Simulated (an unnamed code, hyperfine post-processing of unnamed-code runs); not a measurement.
# A contact shift by hand: 23Na in Na4FeO3

A spin-polarised calculation (DFT, PBEsol+U, plane-wave PAW, default files (PAW set soft_2), collinear spin, scalar-relativistic; the unnamed code) with all Fe moments parallel (S = 2 each) puts a spin density ρ↑ − ρ↓ of 0.09419 e/Å³, counted along the moments, at one Na nucleus (3 Fe through links of 104° (1), 114° (1) and 176° (1)). Take g = 2, spin-only moments and Θ = 0 K (a pure Curie law); γ/2π of 23Na is 11.2688 MHz/T.

**Task.** Find the contact field, the hyperfine constant and the contact shift at 320 K and 380 K, supposing that the crystal is a paramagnet with these local moments at both.

1. A spin density ρ_s carries a moment density μB ρ_s, and the contact field is B_c = (2μ₀/3) μB ρ_s. For 1 e/Å³ that is 7.769 T, so B_c = 0.7318 T.

2. With H = A S·I summed over the ions, A = γB_c/(2πS) = 11.2688 × 0.7318 / 2 = 4.12 MHz.

3. In a field B0 the paramagnet reaches only a fraction of saturation, M/M_sat = g μB (S + 1) B0 / [3 k_B (T − Θ)]. At 320 K this is 4.1982e-03 per tesla, or 3.95 % at 9.4 T.

4. The shift is that fraction of B_c over B0, so B0 drops out: δ = 0.7318 × 4.1982e-03 × 10⁶ = 3070 ppm at 320 K.

5. At 380 K it scales by (320 − Θ)/(380 − Θ) = 0.842, to 2590 ppm.

6. The sign says that the spin at the nucleus is parallel to the Fe moments, as where half-filled orbitals delocalise onto the site. Over this level and the 2 others of the session's ladder with the same moment and an open gap (any hybrids aside), the field runs from 0.120 to 0.732 T. Orbital and pseudocontact parts are not included.

Cost of the run (unnamed code, SCF and fields at the nuclei, PBEsol+U, spin-polarised, Na4FeO3, 16 atoms, k-mesh 4×4×3, cutoff 420 eV): 39 s of wall time on 4 threads of Arm Neoverse V1, shared host.

[Hosts, paths, dates, database ids (printed as entryN), source tags and the programs' standing remarks are cut or masked in the printed files.]
